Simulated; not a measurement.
Polymorphs of HfO2 told apart by optics

Method, alike for all: unnamed code, PBE, independent particles, with spin-orbit coupling, line width 0.1 eV (Gaussian).

Structure 1:

The structure is cubic, space group Fm-3m (No. 225). Conventional cell: a = 5.115 Å, b = 5.115 Å, c = 5.115 Å, α = 90.00°, β = 90.00°, γ = 90.00°. Hf on site a has 8 O at 2.21 Å as nearest neighbours. Around O on site c lie 4 Hf at 2.21 Å.

Structure 2:

It takes space group P2_1/c (No. 14, monoclinic). The conventional cell has a = 5.118 Å, b = 5.186 Å, c = 5.284 Å, α = 90.00°, β = 99.35°, γ = 90.00°. Hf on site e has 7 O at 2.03 to 2.25 Å as nearest neighbours. O on site e is surrounded by 3 Hf at 2.03 to 2.12 Å. O on site e has 4 Hf at 2.14 to 2.25 Å as nearest neighbours.

Spectrum A:

| E (eV) | Im ε |
| --- | --- |
| 0.00 | 0.00 |
| 0.50 | 0.00 |
| 1.00 | 0.00 |
| 1.50 | 0.00 |
| 2.00 | 0.00 |
| 2.50 | 0.00 |
| 3.00 | 0.00 |
| 3.50 | 0.00 |
| 4.00 | 0.01 |
| 4.50 | 1.10 |
| 5.00 | 4.17 |
| 5.50 | 3.80 |
| 6.00 | 3.94 |
| 6.50 | 4.88 |
| 7.00 | 6.10 |
| 7.50 | 8.25 |
| 8.00 | 8.93 |
| 8.50 | 10.32 |
| 9.00 | 9.95 |
| 9.50 | 6.93 |
| 10.00 | 4.62 |
| 10.50 | 3.80 |
| 11.00 | 3.54 |
| 11.50 | 4.63 |
| 12.00 | 2.58 |

Spectrum B:

| E (eV) | Im ε |
| --- | --- |
| 0.00 | 0.00 |
| 0.50 | 0.00 |
| 1.00 | 0.00 |
| 1.50 | 0.00 |
| 2.00 | 0.00 |
| 2.50 | 0.00 |
| 3.00 | 0.00 |
| 3.50 | 0.00 |
| 4.00 | 0.00 |
| 4.50 | 0.03 |
| 5.00 | 1.35 |
| 5.50 | 5.12 |
| 6.00 | 6.37 |
| 6.50 | 5.11 |
| 7.00 | 6.81 |
| 7.50 | 6.53 |
| 8.00 | 6.17 |
| 8.50 | 5.74 |
| 9.00 | 6.47 |
| 9.50 | 6.04 |
| 10.00 | 6.67 |
| 10.50 | 6.35 |
| 11.00 | 4.73 |
| 11.50 | 3.87 |
| 12.00 | 3.02 |

Task: Which spectrum belongs to which structure?

Result: A is structure 1 (Fm-3m, 11.2 Å³ an atom): least direct gap 3.72 eV, ε∞ = 5.49 along the first axis, strongest peak along the first axis at 9.10 eV. B is structure 2 (P2_1/c, 11.5 Å³ an atom): least direct gap 4.24 eV, ε∞ = 5.14 along the first axis, strongest peak along the first axis at 5.91 eV.

Measured cost of this study's runs, whether or not they are used above (HfO2, cutoff 420 eV), on shared hosts:

| run | level | atoms | k-mesh | dense mesh | hardware | wall time |
| --- | --- | --- | --- | --- | --- | --- |
| SCF and bands | PBE | 3 | 8×8×8 | – | 4 threads of Arm Neoverse V1 | 0.88 s |
| SCF and optical response | PBE, spin-orbit | 3 | 8×8×8 | 10×10×10 | 4 threads of Arm Neoverse V1 | 74 s |
| SCF and bands | PBE | 12 | 4×4×4 | – | 8 threads of Arm Neoverse V1 | 7.8 s |
| SCF and optical response | PBE, spin-orbit | 12 | 4×4×4 | 4×4×4 | 8 threads of Arm Neoverse V1 | 19 min |
